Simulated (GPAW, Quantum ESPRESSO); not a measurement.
## I K-edge XANES of I (I4/mmm)

What does one-electron theory with a core hole give for the I K edge of I (I4/mmm)?

Calculated with Quantum ESPRESSO 7.5; X-ray absorption near-edge structure, plane-wave PAW LDA, one-electron final states by a Lanczos continued fraction.

Most raw output is cut from this account.

This is not the structure that I takes at ambient pressure and room temperature (space group No. 64); it is a model or a phase of other conditions.

## Step 1: The starting structure

The structure is tetragonal, space group I4/mmm (No. 139). Conventional cell: a = 3.235 Å, b = 3.235 Å, c = 8.530 Å, α = 90.00°, β = 90.00°, γ = 90.00°. I has 4 I at 3.23 Å nearest.

Coordinates:

```cif
data_structure
_symmetry_space_group_name_H-M 'I4/mmm'
_symmetry_Int_Tables_number 139
_cell_length_a 3.2349
_cell_length_b 3.2349
_cell_length_c 8.5296
_cell_angle_alpha 90.000
_cell_angle_beta 90.000
_cell_angle_gamma 90.000
_cell_volume 89.26
loop_
_atom_site_label
_atom_site_type_symbol
_atom_site_symmetry_multiplicity
_atom_site_Wyckoff_symbol
_atom_site_fract_x
_atom_site_fract_y
_atom_site_fract_z
_atom_site_occupancy
I1 I 2 a 0.00000 0.00000 0.00000 1
```

## Step 2: Ground state of the crystal

A plain self-consistent run shows whether there is a gap, which decides the set-up of the core-hole run.

Input file scf.in:

```
&control
   calculation='scf', prefix='x', pseudo_dir='../pp', outdir='tmp', tprnfor=.true.
/
&system
   ibrav=0, nat=1, ntyp=1, nbnd=8
   ecutwfc=40, ecutrho=220
   occupations='smearing', smearing='mv', degauss=0.015
/
&electrons
   conv_thr=1.0e-08, electron_maxstep=120
   mixing_beta=0.5
/
ATOMIC_SPECIES
I3 1.0 I.lda-n-kjpaw.UPF
CELL_PARAMETERS angstrom
  -1.61745600 1.61745600 4.26480800
  1.61745600 -1.61745600 4.26480800
  1.61745600 1.61745600 -4.26480800
ATOMIC_POSITIONS crystal
I3   0.00000000 0.00000000 0.00000000
K_POINTS automatic
11 11 11 0 0 0
```

Input file I.lda-n-kjpaw.ld1.in:

```
&input
   title='I', zed=53., rel=1, iswitch=3, dft='PZ',
   config='[Kr] 5s2 5p5 4d10 5d-1'
/
&inputp
   file_pseudopw='I.lda-n-kjpaw.UPF', author='',
   lpaw=.true.,
   pseudotype=3,
   lloc=-1,
   rcloc=2.1,
   which_augfun='PSQ',
   rmatch_augfun_nc=.true.,
   nlcc=.true.,
   new_core_ps=.true.,
   rcore=1.8,
   tm=.true.,
   lgipaw_reconstruction=.true., use_paw_as_gipaw=.true.
/
6
5S  1  0  2.00  0.00  1.50  1.80  0.0
5S  1  0  0.00  6.30  1.50  1.80  0.0
5P  2  1  5.00  0.00  1.80  2.00  0.0
5P  2  1  0.00  6.30  1.80  2.00  0.0
5D  3  2  0.00  0.50  1.60  2.10  0.0
5D  3  2  0.00  4.30  1.60  2.10  0.0
```

Run with:

```
> OMP_NUM_THREADS=1 mpirun --oversubscribe --bind-to none -np 4 pw.x -nk 4 -in scf.in > scf.out
```

Elapsed: 5.6 s, on 4 MPI ranks of AMD EPYC 9R14 (Zen 4), shared host; peak memory 0.07 GiB; 21 s of CPU time.

Absorbing atoms carry a label of their own (element plus a letter or digit), as the spectrum program needs them as separate species.

The mesh shows no gap, so the system is treated as a metal and the core electron is put at the Fermi level (neutral cell).

## Step 3: Spectrum without a core hole, I atom 1

Without a hole the spectrum is the empty density of states of the right symmetry on the absorber, weighted by matrix elements. It needs only the small cell and serves as the baseline.

The absorber has 4 I at 3.23 Å (square planar, site symmetry 4/mmm).

Input file xspectra.in:

```
&input_xspectra
   calculation='xanes_dipole', edge='K'
   prefix='x', outdir='tmp', xiabs=1, xe0=2.7412
   xonly_plot=.false., x_save_file='xanes.sav'
   xniter=3000, xcheck_conv=20, xerror=0.005
   xcoordcrys=.false., xepsilon(1)=1, xepsilon(2)=0, xepsilon(3)=0
/
&plot
   xnepoint=501, xemin=-10, xemax=70, terminator=.true., cut_occ_states=.true.
   xgamma=0.4
/
&pseudos
   filecore='../I.wfc'
/
&cut_occ
   cut_desmooth=0.1, cut_stepl=0.05, cut_stepu=0.05, cut_ierror=1e-5
/
10 10 10 0 0 0
```

Run with:

```
> OMP_NUM_THREADS=1 mpirun --oversubscribe --bind-to none -np 4 xspectra.x -nk 4 -in xspectra.in > xspectra.out
```

Wall time 1.8 min (4 MPI ranks); peak memory 0.11 GiB; 7.2 min of CPU time.

The core hole lives too briefly for so narrow a line (tabulated full width 10.6 eV). The run keeps xgamma small, and the tables are broadened afterwards: Lorentzian half width 5.3 eV (not a setting of the program: the run's 0.4 eV curve was folded afterwards with a further Lorentzian).

The I K spectrum, I atom 1, no core hole (energy from the energy zero of the input (xe0, at the border of filled and empty states); intensity scaled to a mean of 1 over the first 20 eV; folded afterwards to Lorentzian half width 5.3 eV; the points at xe0, where the cut of filled states can leave a spike, are interpolated; polarised curves are means over the symmetry-equivalent atoms):

| E (eV) | isotropic | ε ⊥ c | ε ∥ c |
| --- | --- | --- | --- |
| -2.0 | 0.56 | 0.70 | 0.26 |
| -1.4 | 0.60 | 0.76 | 0.28 |
| -0.8 | 0.64 | 0.81 | 0.30 |
| -0.2 | 0.68 | 0.86 | 0.33 |
| 0.4 | 0.72 | 0.90 | 0.36 |
| 1.0 | 0.74 | 0.92 | 0.39 |
| 1.6 | 0.76 | 0.93 | 0.42 |
| 2.2 | 0.77 | 0.93 | 0.46 |
| 2.8 | 0.78 | 0.92 | 0.50 |
| 3.4 | 0.79 | 0.91 | 0.55 |
| 4.0 | 0.80 | 0.90 | 0.59 |
| 4.6 | 0.81 | 0.89 | 0.64 |
| 5.2 | 0.82 | 0.88 | 0.69 |
| 5.8 | 0.84 | 0.89 | 0.74 |
| 6.4 | 0.86 | 0.89 | 0.78 |
| 7.0 | 0.88 | 0.91 | 0.82 |
| 7.6 | 0.90 | 0.93 | 0.85 |
| 8.2 | 0.92 | 0.95 | 0.87 |
| 8.8 | 0.95 | 0.97 | 0.90 |
| 9.4 | 0.97 | 1.00 | 0.92 |
| 10.0 | 0.99 | 1.02 | 0.94 |
| 10.6 | 1.02 | 1.05 | 0.96 |
| 11.2 | 1.04 | 1.07 | 0.98 |
| 11.8 | 1.06 | 1.10 | 1.00 |
| 12.4 | 1.09 | 1.12 | 1.03 |
| 13.0 | 1.11 | 1.14 | 1.05 |
| 13.6 | 1.13 | 1.16 | 1.07 |
| 14.2 | 1.15 | 1.18 | 1.10 |
| 14.8 | 1.17 | 1.20 | 1.12 |
| 15.4 | 1.19 | 1.22 | 1.14 |
| 16.0 | 1.21 | 1.23 | 1.16 |
| 16.6 | 1.22 | 1.25 | 1.18 |
| 17.2 | 1.24 | 1.26 | 1.19 |
| 17.8 | 1.25 | 1.28 | 1.20 |
| 18.4 | 1.26 | 1.29 | 1.21 |
| 19.0 | 1.27 | 1.30 | 1.22 |
| 19.6 | 1.28 | 1.31 | 1.23 |
| 20.2 | 1.28 | 1.31 | 1.23 |
| 20.8 | 1.29 | 1.31 | 1.23 |
| 21.4 | 1.29 | 1.31 | 1.23 |
| 22.0 | 1.28 | 1.31 | 1.23 |
| 22.6 | 1.28 | 1.30 | 1.23 |
| 23.2 | 1.27 | 1.29 | 1.23 |
| 23.8 | 1.27 | 1.28 | 1.24 |
| 24.4 | 1.26 | 1.27 | 1.24 |
| 25.0 | 1.26 | 1.26 | 1.24 |
| 25.6 | 1.26 | 1.26 | 1.25 |
| 26.2 | 1.25 | 1.25 | 1.25 |
| 26.8 | 1.26 | 1.25 | 1.26 |
| 27.4 | 1.26 | 1.25 | 1.27 |
| 28.0 | 1.26 | 1.25 | 1.28 |
| 28.6 | 1.27 | 1.26 | 1.29 |
| 29.2 | 1.28 | 1.26 | 1.31 |
| 29.8 | 1.28 | 1.26 | 1.32 |
| 30.4 | 1.29 | 1.27 | 1.33 |
| 31.0 | 1.30 | 1.28 | 1.34 |
| 31.6 | 1.31 | 1.28 | 1.35 |

Main maxima below 30 eV (height): 20.9 eV (1.29). A K edge sees empty p states on the absorber.

## Step 4: Reference energy of the supercell

The photon energy needs a difference of total energies, so the cell and mesh of the coming hole run are first run without a hole.

Input file scf.in:

```
&control
   calculation='scf', prefix='x', pseudo_dir='../pp', outdir='tmp', tprnfor=.true.
/
&system
   ibrav=0, nat=5, ntyp=1, nbnd=22
   ecutwfc=40, ecutrho=220
   occupations='smearing', smearing='mv', degauss=0.015
/
&electrons
   conv_thr=5.0e-08, electron_maxstep=120
   mixing_beta=0.5
/
ATOMIC_SPECIES
I 1.0 I.lda-n-kjpaw.UPF
CELL_PARAMETERS angstrom
  1.61745600 4.85236800 -4.26480800
  4.85236800 -1.61745600 -4.26480800
  -4.85236800 1.61745600 -4.26480800
ATOMIC_POSITIONS crystal
I    0.00000000 0.00000000 0.00000000
I    0.20000000 0.20000000 0.60000000
I    0.40000000 0.40000000 0.20000000
I    0.60000000 0.60000000 0.80000000
I    0.80000000 0.80000000 0.40000000
K_POINTS automatic
5 5 5 0 0 0
```

Run with:

```
> OMP_NUM_THREADS=1 mpirun --oversubscribe --bind-to none -np 4 pw.x -nk 4 -in scf.in > scf.out
```

Run time: 13 s. Hardware: 4 MPI ranks; peak memory 0.18 GiB.

Reference energy: -967457.528 eV with the cores included.

## Step 5: The atom with a core hole

The final state has one core electron fewer, so a PAW data set is made for an atom with that hole.

Input file I.lda-n-kjpaw-1sch.ld1.in:

```
&input
   title='I', zed=53., rel=1, iswitch=3, dft='PZ',
   config='1s1 2s2 2p6 3s2 3p6 3d10 4s2 4p6 5s2 5p6 4d10 5d-1'
/
&inputp
   file_pseudopw='I.lda-n-kjpaw-1sch.UPF', author='',
   lpaw=.true.,
   pseudotype=3,
   lloc=-1,
   rcloc=2.1,
   which_augfun='PSQ',
   rmatch_augfun_nc=.true.,
   nlcc=.true.,
   new_core_ps=.true.,
   rcore=1.8,
   tm=.true.,
   zval=8,
   lgipaw_reconstruction=.true., use_paw_as_gipaw=.true.
/
6
5S  1  0  2.00  0.00  1.50  1.80  0.0
5S  1  0  0.00  6.30  1.50  1.80  0.0
5P  2  1  6.00  0.00  1.80  2.00  0.0
5P  2  1  0.00  6.30  1.80  2.00  0.0
5D  3  2  0.00  0.50  1.60  2.10  0.0
5D  3  2  0.00  4.30  1.60  2.10  0.0
```

Run with:

```
> ld1.x < I.lda-n-kjpaw-1sch.ld1.in > I.lda-n-kjpaw-1sch.ld1.out
```

Wall time 1.1 s (1 MPI rank); peak memory 0.13 GiB.

Removing the core electron and adding it to the valence shell costs the free atom 33276.9 eV.

## Step 6: Supercell with XCH, I atom 1

The holes are 6.7 Å apart. The excited electron is kept in the cell, where it fills the lowest empty states and screens the hole.

scf.in: that of step 4 with these lines changed.

```diff
@@ -4,3 +4,3 @@
 &system
-   ibrav=0, nat=5, ntyp=1, nbnd=22
+   ibrav=0, nat=5, ntyp=2, nbnd=22
    ecutwfc=40, ecutrho=220
@@ -13,2 +13,3 @@
 ATOMIC_SPECIES
+I0 1.0 I.lda-n-kjpaw-1sch.UPF
 I 1.0 I.lda-n-kjpaw.UPF
@@ -19,3 +20,3 @@
 ATOMIC_POSITIONS crystal
-I    0.00000000 0.00000000 0.00000000
+I0   0.00000000 0.00000000 0.00000000
 I    0.20000000 0.20000000 0.60000000
```

Run with:

```
> OMP_NUM_THREADS=1 mpirun --oversubscribe --bind-to none -np 4 pw.x -nk 4 -in scf.in > scf.out
```

Run time: 17 s. Hardware: 4 MPI ranks; peak memory 0.18 GiB; 67 s of CPU time.

Energy with the hole: -934177.886 eV, cores included.

## Step 7: Spectrum with XCH, I atom 1

The Lanczos recursion gives the spectrum without computing empty bands; each polarisation needs a run of its own on the full k mesh. xe0 is set between filled and empty states, and states below it are cut, here at the Fermi level, which holds the excited electron. The file of filecore holds the core orbital, taken from the hole-free data set.

xspectra.in: that of step 3 with these lines changed.

```diff
@@ -2,3 +2,3 @@
    calculation='xanes_dipole', edge='K'
-   prefix='x', outdir='tmp', xiabs=1, xe0=2.7412
+   prefix='x', outdir='tmp', xiabs=1, xe0=2.8305
    xonly_plot=.false., x_save_file='xanes.sav'
@@ -17,2 +17,2 @@
 /
-10 10 10 0 0 0
+5 5 5 0 0 0
```

xspectra_1.in, as its differences from xspectra.in of step 7:

```diff
@@ -5,3 +5,3 @@
    xniter=3000, xcheck_conv=20, xerror=0.005
-   xcoordcrys=.false., xepsilon(1)=1, xepsilon(2)=0, xepsilon(3)=0
+   xcoordcrys=.false., xepsilon(1)=0, xepsilon(2)=0, xepsilon(3)=1
 /
```

Run with:

```
> OMP_NUM_THREADS=1 mpirun --oversubscribe --bind-to none -np 4 xspectra.x -nk 4 -in xspectra.in > xspectra.out
```

Wall time 1.8 min (4 MPI ranks); peak memory 0.14 GiB.

The I K spectrum, I atom 1, excited-electron core hole (neutral cell) (energy from the energy zero of the input (xe0, at the border of filled and empty states); intensity scaled to a mean of 1 over the first 20 eV; folded afterwards to Lorentzian half width 5.3 eV; the points at xe0, where the cut of filled states can leave a spike, are interpolated; polarised curves are means over the symmetry-equivalent atoms):

| E (eV) | isotropic | ε ⊥ c | ε ∥ c |
| --- | --- | --- | --- |
| -2.0 | 0.38 | 0.42 | 0.29 |
| -1.5 | 0.40 | 0.45 | 0.31 |
| -1.0 | 0.43 | 0.48 | 0.33 |
| -0.5 | 0.45 | 0.51 | 0.35 |
| 0.0 | 0.48 | 0.53 | 0.37 |
| 0.5 | 0.50 | 0.56 | 0.40 |
| 1.0 | 0.53 | 0.58 | 0.43 |
| 1.5 | 0.55 | 0.59 | 0.46 |
| 2.0 | 0.57 | 0.61 | 0.50 |
| 2.5 | 0.59 | 0.63 | 0.53 |
| 3.0 | 0.62 | 0.64 | 0.57 |
| 3.5 | 0.64 | 0.65 | 0.62 |
| 4.0 | 0.67 | 0.67 | 0.66 |
| 4.5 | 0.69 | 0.69 | 0.70 |
| 5.0 | 0.72 | 0.71 | 0.74 |
| 5.5 | 0.75 | 0.74 | 0.79 |
| 6.0 | 0.79 | 0.77 | 0.82 |
| 6.5 | 0.82 | 0.80 | 0.86 |
| 7.0 | 0.85 | 0.83 | 0.89 |
| 7.5 | 0.88 | 0.86 | 0.92 |
| 8.0 | 0.92 | 0.90 | 0.95 |
| 8.5 | 0.95 | 0.94 | 0.97 |
| 9.0 | 0.98 | 0.97 | 0.99 |
| 9.5 | 1.01 | 1.01 | 1.01 |
| 10.0 | 1.04 | 1.04 | 1.03 |
| 10.5 | 1.07 | 1.07 | 1.05 |
| 11.0 | 1.09 | 1.10 | 1.08 |
| 11.5 | 1.12 | 1.13 | 1.10 |
| 12.0 | 1.15 | 1.16 | 1.12 |
| 12.5 | 1.17 | 1.19 | 1.15 |
| 13.0 | 1.20 | 1.21 | 1.17 |
| 13.5 | 1.22 | 1.23 | 1.19 |
| 14.0 | 1.24 | 1.26 | 1.22 |
| 14.5 | 1.26 | 1.28 | 1.24 |
| 15.0 | 1.28 | 1.29 | 1.26 |
| 15.5 | 1.30 | 1.31 | 1.28 |
| 16.0 | 1.32 | 1.33 | 1.29 |
| 16.5 | 1.33 | 1.34 | 1.31 |
| 17.0 | 1.35 | 1.36 | 1.32 |
| 17.5 | 1.36 | 1.37 | 1.33 |
| 18.0 | 1.37 | 1.38 | 1.34 |
| 18.5 | 1.38 | 1.39 | 1.35 |
| 19.0 | 1.38 | 1.40 | 1.36 |
| 19.5 | 1.39 | 1.41 | 1.36 |
| 20.0 | 1.39 | 1.41 | 1.36 |
| 20.5 | 1.39 | 1.41 | 1.36 |
| 21.0 | 1.39 | 1.41 | 1.36 |
| 21.5 | 1.39 | 1.41 | 1.36 |
| 22.0 | 1.39 | 1.40 | 1.36 |
| 22.5 | 1.39 | 1.40 | 1.36 |
| 23.0 | 1.38 | 1.39 | 1.37 |
| 23.5 | 1.38 | 1.38 | 1.37 |
| 24.0 | 1.37 | 1.38 | 1.37 |
| 24.5 | 1.37 | 1.37 | 1.38 |
| 25.0 | 1.37 | 1.37 | 1.38 |
| 25.5 | 1.37 | 1.36 | 1.39 |
| 26.0 | 1.37 | 1.36 | 1.40 |
| 26.5 | 1.38 | 1.36 | 1.41 |
| 27.0 | 1.38 | 1.36 | 1.41 |
| 27.5 | 1.39 | 1.37 | 1.42 |
| 28.0 | 1.39 | 1.37 | 1.44 |
| 28.5 | 1.40 | 1.38 | 1.45 |
| 29.0 | 1.41 | 1.38 | 1.46 |
| 29.5 | 1.42 | 1.39 | 1.47 |
| 30.0 | 1.42 | 1.40 | 1.48 |
| 30.5 | 1.43 | 1.40 | 1.49 |
| 31.0 | 1.44 | 1.41 | 1.50 |
| 31.5 | 1.45 | 1.42 | 1.50 |
| 32.0 | 1.46 | 1.43 | 1.51 |

Main maxima below 30 eV (height): 20.7 eV (1.39). 

## Step 8: With and without the hole

Both curves are counted from their own zero, so only the shift of weight within the empty states shows.

| E (eV) | no hole | XCH |
| --- | --- | --- |
| -2.0 | 0.56 | 0.38 |
| -1.0 | 0.63 | 0.43 |
| 0.0 | 0.70 | 0.48 |
| 1.0 | 0.74 | 0.53 |
| 2.0 | 0.77 | 0.57 |
| 3.0 | 0.78 | 0.62 |
| 4.0 | 0.80 | 0.67 |
| 5.0 | 0.82 | 0.72 |
| 6.0 | 0.84 | 0.79 |
| 7.0 | 0.88 | 0.85 |
| 8.0 | 0.92 | 0.92 |
| 9.0 | 0.96 | 0.98 |
| 10.0 | 0.99 | 1.04 |
| 11.0 | 1.03 | 1.09 |
| 12.0 | 1.07 | 1.15 |
| 13.0 | 1.11 | 1.20 |
| 14.0 | 1.15 | 1.24 |
| 15.0 | 1.18 | 1.28 |
| 16.0 | 1.21 | 1.32 |
| 17.0 | 1.23 | 1.35 |
| 18.0 | 1.26 | 1.37 |
| 19.0 | 1.27 | 1.38 |
| 20.0 | 1.28 | 1.39 |
| 21.0 | 1.29 | 1.39 |
| 22.0 | 1.28 | 1.39 |
| 23.0 | 1.27 | 1.38 |
| 24.0 | 1.26 | 1.37 |
| 25.0 | 1.26 | 1.37 |
| 26.0 | 1.25 | 1.37 |
| 27.0 | 1.26 | 1.38 |
| 28.0 | 1.26 | 1.39 |
| 29.0 | 1.27 | 1.41 |
| 30.0 | 1.29 | 1.42 |
| 31.0 | 1.30 | 1.44 |
| 32.0 | 1.31 | 1.46 |

With each curve scaled to its own mean, the area from −2 to 6 eV with the hole is 4.6 against 5.9, and the centre of weight from −1 to 20 eV moves by +0.7 eV (first and strongest maxima below 20 eV: no clear maximum without the hole, no clear maximum with it): the near-edge weight falls against the higher-lying part.

## Step 9: Runs not followed above

These runs aren't followed: redraws of a spectrum that repeat one shown, runs with a planted fault or a state judged unsound, or a program's part that gave no sound spectrum.

| program | step | status | elapsed |
| --- | --- | --- | --- |
| Quantum ESPRESSO | no core hole, redrawn | converged | 22 s |
| Quantum ESPRESSO | spectrum with XCH, redrawn | converged | 4.6 s |
| GPAW | ground state | converged | – |
| GPAW | no core hole | converged | – |
| GPAW | supercell ground state | converged | – |
| GPAW | spectrum with XCH | converged | – |
| GPAW | edge energy | converged | – |

## Step 10: Summary of results

```
absorber and edge             : I K, atom 1 of the ground-state input (counted from 1)
surroundings                  : 4 I at 3.23 Å (square planar, site symmetry 4/mmm)
highest intensity below 24 eV : 20.7 eV above the zero, height 1.39
```

What this shows: The I K edge of atom 1, with 4 I at 3.23 Å (square planar, site symmetry 4/mmm), has its highest intensity of the first 24 eV at 20.7 eV above the zero, 1.4 times the mean level of the first 20 eV (Lorentzian half width 5.3 eV (not a setting of the program: the run's 0.4 eV curve was folded afterwards with a further Lorentzian)). With each curve scaled to its own mean, the area from −2 to 6 eV with the hole is 4.6 against 5.9, and the centre of weight from −1 to 20 eV moves by +0.7 eV (first and strongest maxima below 20 eV: no clear maximum without the hole, no clear maximum with it): the near-edge weight falls against the higher-lying part. The same cell was also set up in GPAW; that part failed, was judged unsound or used a data set known to give false states; its runs are listed without their results. 2 further runs of this session are left out of this account as redundant. The primitive cell holds an odd number of electrons, so a spin-paired run has to come out metallic; that is right for a metal, but some such compounds are magnetic or distorted insulators. Lifetime broadening is put in by hand, and intensities beyond about 20 eV depend on it and on the partial waves. The structure is a computed Materials Project entry and may be a hypothetical form.

[Logs are printed without paths, hosts, clocks, repeated set-up lines and the standing remarks that a program may print on its own settings, such as how far it seeks lower states.]

[Hosts, paths, dates, database ids (printed as entryN), source tags and the programs' standing remarks are cut or masked in the printed files.]

[Lists of maxima count a maximum above −3 eV only where it reaches 4 % of the highest in the window and stands out from its surroundings by 2 % of it (1.5 % where it reaches 55 %); shoulders and weaker maxima are passed over, and of the rest the first, up to two pre-edge ones and the few strongest are named.]
